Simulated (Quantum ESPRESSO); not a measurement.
# How PbI2 absorbs and reflects light, part 2 of 3

Aim: the dielectric function of PbI2, and the optical constants that follow from it.

Quantum ESPRESSO 7.5; DFT, PBE, plane waves with norm-conserving potentials (PseudoDojo), scalar-relativistic, independent-particle optical response without local fields and without the non-local commutator.

So far. Step 2 (Ground state): There is a gap, 2.22 eV on this mesh (points off the mesh can give less), so no carriers' term is needed.

## (3) Ground state with the final occupations

Level of this step: DFT, PBE, plane waves with norm-conserving potentials (PseudoDojo), scalar-relativistic, ground state (Quantum ESPRESSO).

The ground state once more, with the occupations that the first run showed to fit.

scf.in

```
&control
  calculation = 'scf'
  prefix = 'x'
  outdir = './tmp'
  pseudo_dir = './'
  verbosity = 'high'
/
&system
  ibrav = 0
  nat = 3
  ntyp = 2
  ecutwfc = 70
  occupations = 'fixed'
/
&electrons
  conv_thr = 1e-09
  electron_maxstep = 100
/
ATOMIC_SPECIES
  Pb 1.0 Pb.upf
  I 1.0 I.upf
CELL_PARAMETERS angstrom
  4.554999999978 0.000000000000 0.000000000000
  -2.277499999989 3.944745714219 0.000000000000
  0.000000000000 0.000000000000 6.977000000000
ATOMIC_POSITIONS crystal
  Pb 0.000000000000 0.000000000000 0.000000000000
  I 0.666666666667 0.333333333333 0.735000000000
  I 0.333333333333 0.666666666667 0.265000000000
K_POINTS automatic
  6 6 4 0 0 0
```

Launch:

```bash
> mpirun -n 4 pw.x -nk 4 -in scf.in
```

What it wrote:

```text
[banner, memory and clock lines left out]

     using ibrav=0 with symmetry is DISCOURAGED, use correct ibrav instead

     G-vector sticks info

     bravais-lattice index     =            0
     lattice parameter (alat)  =       8.6077  a.u.
     unit-cell volume          =     846.0046 (a.u.)^3
     number of atoms/cell      =            3
     number of atomic types    =            2
     number of electrons       =        28.00
     number of Kohn-Sham states=           14
     kinetic-energy cutoff     =      70.0000  Ry
     charge density cutoff     =     280.0000  Ry
     scf convergence threshold =      1.0E-09
     mixing beta               =       0.7000
     number of iterations used =            8  plain     mixing
     Exchange-correlation= PBE
                           (   1   4   3   4   0   0   0)

     celldm(1)=   8.607702  celldm(2)=   0.000000  celldm(3)=   0.000000
     celldm(4)=   0.000000  celldm(5)=   0.000000  celldm(6)=   0.000000

     crystal axes: (cart. coord. in units of alat)
               a(1) = (   1.000000   0.000000   0.000000 )
               a(2) = (  -0.500000   0.866025   0.000000 )
               a(3) = (   0.000000   0.000000   1.531723 )

     reciprocal axes: (cart. coord. in units 2 pi/alat)
               b(1) = (  1.000000  0.577350 -0.000000 )
               b(2) = (  0.000000  1.154701  0.000000 )
               b(3) = (  0.000000 -0.000000  0.652859 )

     ./Pb.upf
     Pseudo is Norm-conserving + core correction, Zval = 14.0
     Generated using ONCVPSP code by D. R. Hamann
     Using radial grid of 1678 points,  6 beta functions with:
                l(1) =   0
                l(2) =   0
                l(3) =   1
                l(4) =   1
                l(5) =   2
                l(6) =   2

     ./I.upf
     Pseudo is Norm-conserving + core correction, Zval =  7.0
     Generated using ONCVPSP code by D. R. Hamann
     Using radial grid of 1196 points,  6 beta functions with:
                l(1) =   0
                l(2) =   0
                l(3) =   1
                l(4) =   1
                l(5) =   2
                l(6) =   2

     atomic species   valence    mass     pseudopotential
     Pb               14.00     1.00000     Pb( 1.00)
     I                 7.00     1.00000     I ( 1.00)

     12 Sym. Ops., with inversion, found

                                    s                        frac. trans.

     [... symmetry matrices left out ...]
   Cartesian axes

     site n.     atom                  positions (alat units)
         1        Pb     tau(   1) = (   0.0000000   0.0000000   0.0000000  )
         2        I      tau(   2) = (   0.5000000   0.2886751   1.1258167  )
         3        I      tau(   3) = (  -0.0000000   0.5773503   0.4059067  )

   Crystallographic axes

     site n.     atom                  positions (cryst. coord.)
         1        Pb     tau(   1) = (  0.0000000  0.0000000  0.0000000  )
         2        I      tau(   2) = (  0.6666667  0.3333333  0.7350000  )
         3        I      tau(   3) = (  0.3333333  0.6666667  0.2650000  )

     number of k points=    24
                       cart. coord. in units 2pi/alat
        k(    1) = (   0.0000000   0.0000000   0.0000000), wk =   0.0138889
        k(    2) = (   0.0000000   0.0000000   0.1632148), wk =   0.0277778
        k(    3) = (   0.0000000   0.0000000  -0.3264297), wk =   0.0138889
        k(    4) = (   0.0000000   0.1924501   0.0000000), wk =   0.0833333
        k(    5) = (   0.0000000   0.1924501   0.1632148), wk =   0.0833333
        k(    6) = (   0.0000000   0.1924501  -0.3264297), wk =   0.0833333
        k(    7) = (   0.0000000   0.3849002   0.0000000), wk =   0.0833333
        k(    8) = (   0.0000000   0.3849002   0.1632148), wk =   0.0833333
        k(    9) = (   0.0000000   0.3849002  -0.3264297), wk =   0.0833333
        k(   10) = (   0.0000000  -0.5773503   0.0000000), wk =   0.0416667
        k(   11) = (   0.0000000  -0.5773503   0.1632148), wk =   0.0833333
        k(   12) = (   0.0000000  -0.5773503  -0.3264297), wk =   0.0416667
        k(   13) = (   0.1666667   0.2886751   0.0000000), wk =   0.0833333
        k(   14) = (   0.1666667   0.2886751   0.1632148), wk =   0.1666667
        k(   15) = (   0.1666667   0.2886751  -0.3264297), wk =   0.0833333
        k(   16) = (   0.1666667   0.4811252   0.0000000), wk =   0.1666667
[...]
cryst. coord.
[...]
k(   17) = (   0.1666667   0.3333333   0.2500000), wk =   0.1666667
        k(   18) = (   0.1666667   0.3333333  -0.5000000), wk =   0.1666667
        k(   19) = (   0.3333333   0.3333333   0.0000000), wk =   0.0277778
        k(   20) = (   0.3333333   0.3333333   0.2500000), wk =   0.0555556
        k(   21) = (   0.3333333   0.3333333  -0.5000000), wk =   0.0277778
        k(   22) = (   0.0000000   0.1666667  -0.2500000), wk =   0.0833333
        k(   23) = (   0.0000000   0.3333333  -0.2500000), wk =   0.0833333
        k(   24) = (  -0.1666667   0.5000000  -0.2500000), wk =   0.1666667

     Dense  grid:    66779 G-vectors     FFT dimensions: (  45,  45,  72)

     Initial potential from superposition of free atoms

     starting charge      27.9977, renormalised to      28.0000
     Starting wfcs are   17 randomized atomic wfcs

     Self-consistent Calculation

     iteration #  1     ecut=    70.00 Ry     beta= 0.70
     Davidson diagonalization with overlap

            81 MiB given to the printing process from OS
            51 MiB allocation reported by mallinfo(arena+hblkhd)
------------------
     ethr =  1.00E-02,  avg # of iterations =  1.0

     Threshold (ethr) on eigenvalues was too large:
     Diagonalizing with lowered threshold

     Davidson diagonalization with overlap

            90 MiB given to the printing process from OS
            58 MiB allocation reported by mallinfo(arena+hblkhd)
------------------
     ethr =  2.64E-04,  avg # of iterations =  3.4

     total energy              =    -192.63104431 Ry
     estimated scf accuracy    <       0.05833715 Ry

     iteration #  2     ecut=    70.00 Ry     beta= 0.70
     Davidson diagonalization with overlap

           103 MiB given to the printing process from OS
            74 MiB allocation reported by mallinfo(arena+hblkhd)
------------------
     ethr =  2.08E-04,  avg # of iterations =  3.9

     total energy              =    -192.64288358 Ry
     estimated scf accuracy    <       0.07655566 Ry

     iteration #  3     ecut=    70.00 Ry     beta= 0.70
     Davidson diagonalization with overlap

           106 MiB given to the printing process from OS
            76 MiB allocation reported by mallinfo(arena+hblkhd)
------------------
     ethr =  2.08E-04,  avg # of iterations =  2.4

     total energy              =    -192.65748192 Ry
     estimated scf accuracy    <       0.00121498 Ry

     iteration #  4     ecut=    70.00 Ry     beta= 0.70
     Davidson diagonalization with overlap

           108 MiB given to the printing process from OS
            78 MiB allocation reported by mallinfo(arena+hblkhd)
------------------
     ethr =  4.34E-06,  avg # of iterations =  4.2

     total energy              =    -192.65827962 Ry
     estimated scf accuracy    <       0.00034281 Ry

     iteration #  5     ecut=    70.00 Ry     beta= 0.70
     Davidson diagonalization with overlap

           110 MiB given to the printing process from OS
            80 MiB allocation reported by mallinfo(arena+hblkhd)
------------------
     ethr =  1.22E-06,  avg # of iterations =  2.0

     total energy              =    -192.65830197 Ry
     estimated scf accuracy    <       0.00003763 Ry

     iteration #  6     ecut=    70.00 Ry     beta= 0.70
     Davidson diagonalization with overlap

           112 MiB given to the printing process from OS
            82 MiB allocation reported by mallinfo(arena+hblkhd)
------------------
     ethr =  1.34E-07,  avg # of iterations =  4.0

     total energy              =    -192.65831449 Ry
     estimated scf accuracy    <       0.00000084 Ry

     iteration #  7     ecut=    70.00 Ry     beta= 0.70
     Davidson diagonalization with overlap

           114 MiB given to the printing process from OS
            84 MiB allocation reported by mallinfo(arena+hblkhd)
------------------
     ethr =  2.99E-09,  avg # of iterations =  3.4

     total energy              =    -192.65831473 Ry
     estimated scf accuracy    <       0.00000005 Ry

     iteration #  8     ecut=    70.00 Ry     beta= 0.70
     Davidson diagonalization with overlap

           116 MiB given to the printing process from OS
            86 MiB allocation reported by mallinfo(arena+hblkhd)
------------------
     ethr =  1.89E-10,  avg # of iterations =  4.1

     total energy              =    -192.65831475 Ry
     estimated scf accuracy    <       0.00000001 Ry

     iteration #  9     ecut=    70.00 Ry     beta= 0.70
     Davidson diagonalization with overlap

           118 MiB given to the printing process from OS
            88 MiB allocation reported by mallinfo(arena+hblkhd)
------------------
     ethr =  4.87E-11,  avg # of iterations =  3.2

     End of self-consistent calculation

          k = 0.0000 0.0000 0.0000 (  8339 PWs)   bands (ev):

   -12.1322 -12.1322 -12.1188 -12.1108 -12.1108  -8.2634  -7.5138  -2.9346
     2.8042   2.9413   2.9413   3.0302   3.0302   3.2574

     occupation numbers
     1.0000   1.0000   1.0000   1.0000   1.0000   1.0000   1.0000   1.0000
     1.0000   1.0000   1.0000   1.0000   1.0000   1.0000

          k = 0.0000 0.0000 0.1632 (  8405 PWs)   bands (ev):

   -12.1322 -12.1322 -12.1188 -12.1108 -12.1108  -8.1958  -7.6128  -2.8380
     2.3395   2.8524   2.8524   3.1407   3.1407   3.6997

     occupation numbers
     1.0000   1.0000   1.0000   1.0000   1.0000   1.0000   1.0000   1.0000
     1.0000   1.0000   1.0000   1.0000   1.0000   1.0000

          k = 0.0000 0.0000-0.3264 (  8400 PWs)   bands (ev):

   -12.1322 -12.1322 -12.1187 -12.1108 -12.1108  -8.0960  -7.7431  -2.7386
     2.0582   2.8071   2.8071   3.2081   3.2081   3.9640

     occupation numbers
     1.0000   1.0000   1.0000   1.0000   1.0000   1.0000   1.0000   1.0000
     1.0000   1.0000   1.0000   1.0000   1.0000   1.0000

          k = 0.0000 0.1925 0.0000 (  8370 PWs)   bands (ev):

   -12.1422 -12.1289 -12.1162 -12.1124 -12.1094  -8.1388  -7.4584  -3.0152
     1.7413   2.3702   2.4964   3.2231   3.3301   3.7320

     occupation numbers
     1.0000   1.0000   1.0000   1.0000   1.0000   1.0000   1.0000   1.0000
     1.0000   1.0000   1.0000   1.0000   1.0000   1.0000

     [... further k points left out ...]

     highest occupied level (ev):     3.9640

!    total energy              =    -192.65831476 Ry
     estimated scf accuracy    <          6.8E-11 Ry

     The total energy is the sum of the following terms:
     one-electron contribution =     -75.44026630 Ry
     hartree contribution      =      50.71828438 Ry
     xc contribution           =     -55.88177262 Ry
     ewald contribution        =    -112.05456022 Ry

     convergence has been achieved in   9 iterations

     XML data file, charge density, pseudopotentials, collected wavefunctions

                                        0.00s GPU  (     271 calls)
```

It took 11 s on 4 MPI ranks of Arm Neoverse V2, shared host; peak memory 0.12 GiB; 42 s of CPU time.

## (4) Bands on the whole mesh, 8×8×5

The response needs many more empty bands than the density does.

This step: DFT, PBE, plane waves with norm-conserving potentials (PseudoDojo), scalar-relativistic, bands at fixed density (Quantum ESPRESSO 7.5).

nscf.in, as its differences from scf.in of step 3:

```diff
@@ -1,3 +1,3 @@
 &control
-  calculation = 'scf'
+  calculation = 'nscf'
   prefix = 'x'
@@ -5,3 +5,2 @@
   pseudo_dir = './'
-  verbosity = 'high'
 /
@@ -13,2 +12,5 @@
   occupations = 'fixed'
+  nbnd = 60
+  nosym = .true.
+  noinv = .true.
 /
@@ -17,2 +19,3 @@
   electron_maxstep = 100
+  diago_full_acc = .true.
 /
@@ -30,2 +33,2 @@
 K_POINTS automatic
-  6 6 4 0 0 0
+  8 8 5 0 0 0
```

Launch:

```bash
> mpirun -n 4 pw.x -nk 4 -in nscf.in
```

What it wrote:

```text
[banner, memory and clock lines left out]

     Atomic positions and unit cell read from directory:

     G-vector sticks info

     bravais-lattice index     =            0
     lattice parameter (alat)  =       8.6077  a.u.
     unit-cell volume          =     846.0046 (a.u.)^3
     number of atoms/cell      =            3
     number of atomic types    =            2
     number of electrons       =        28.00
     number of Kohn-Sham states=           60
     kinetic-energy cutoff     =      70.0000  Ry
     charge density cutoff     =     280.0000  Ry
     Exchange-correlation= PBE
                           (   1   4   3   4   0   0   0)

     celldm(1)=   8.607702  celldm(2)=   0.000000  celldm(3)=   0.000000
     celldm(4)=   0.000000  celldm(5)=   0.000000  celldm(6)=   0.000000

     crystal axes: (cart. coord. in units of alat)
               a(1) = (   1.000000   0.000000   0.000000 )
               a(2) = (  -0.500000   0.866025   0.000000 )
               a(3) = (   0.000000   0.000000   1.531723 )

     reciprocal axes: (cart. coord. in units 2 pi/alat)
               b(1) = (  1.000000  0.577350 -0.000000 )
               b(2) = (  0.000000  1.154701  0.000000 )
               b(3) = (  0.000000 -0.000000  0.652859 )

     ./Pb.upf
     Pseudo is Norm-conserving + core correction, Zval = 14.0
     Generated using ONCVPSP code by D. R. Hamann
     Using radial grid of 1678 points,  6 beta functions with:
                l(1) =   0
                l(2) =   0
                l(3) =   1
                l(4) =   1
                l(5) =   2
                l(6) =   2

     ./I.upf
     Pseudo is Norm-conserving + core correction, Zval =  7.0
     Generated using ONCVPSP code by D. R. Hamann
     Using radial grid of 1196 points,  6 beta functions with:
                l(1) =   0
                l(2) =   0
                l(3) =   1
                l(4) =   1
                l(5) =   2
                l(6) =   2

     atomic species   valence    mass     pseudopotential
     Pb               14.00     1.00000     Pb( 1.00)
     I                 7.00     1.00000     I ( 1.00)

     No symmetry found

   Cartesian axes

     site n.     atom                  positions (alat units)
         1        Pb     tau(   1) = (   0.0000000   0.0000000   0.0000000  )
         2        I      tau(   2) = (   0.5000000   0.2886751   1.1258167  )
         3        I      tau(   3) = (  -0.0000000   0.5773503   0.4059067  )

     number of k points=   320

     Number of k-points >= 100: set verbosity='high' to print them.

     Dense  grid:    66779 G-vectors     FFT dimensions: (  45,  45,  72)

     The potential is recalculated from file :

     Starting wfcs are   17 randomized atomic wfcs +   43 random wfcs

     Band Structure Calculation
     Davidson diagonalization with overlap

     ethr =  3.57E-12,  avg # of iterations = 55.4

     End of band structure calculation

     Number of k-points >= 100: set verbosity='high' to print the bands.

     highest occupied, lowest unoccupied level (ev):     3.9179    6.2086

     XML data file, pseudopotentials, collected wavefunctions

                                        0.00s GPU  (    4916 calls)

[... left out ...]
ulation
     Davidson diagonalization with overlap

     ethr =  3.57E-12,  avg # of iterations = 55.4

     End of band structure calculation

     Number of k-points >= 100: set verbosity='high' to print the bands.

     highest occupied, lowest unoccupied level (ev):     3.9179    6.2086

     XML data file, pseudopotentials, collected wavefunctions

                                        0.00s GPU  (    4916 calls)
```

The job ended after 9.6 min (4 MPI ranks; peak memory 0.1 GiB).

(Continued in part 3 of 3.)

[Machine, clock, banner and «Message from routine» lines are left out of the logs.]

[Logs are printed without paths, hosts, clocks, repeated set-up lines and the standing remarks that a program may print on its own settings, such as how far it seeks lower states.]

[Hosts, paths, dates, database ids (printed as entryN), source tags and the programs' standing remarks are cut or masked in the printed files.]
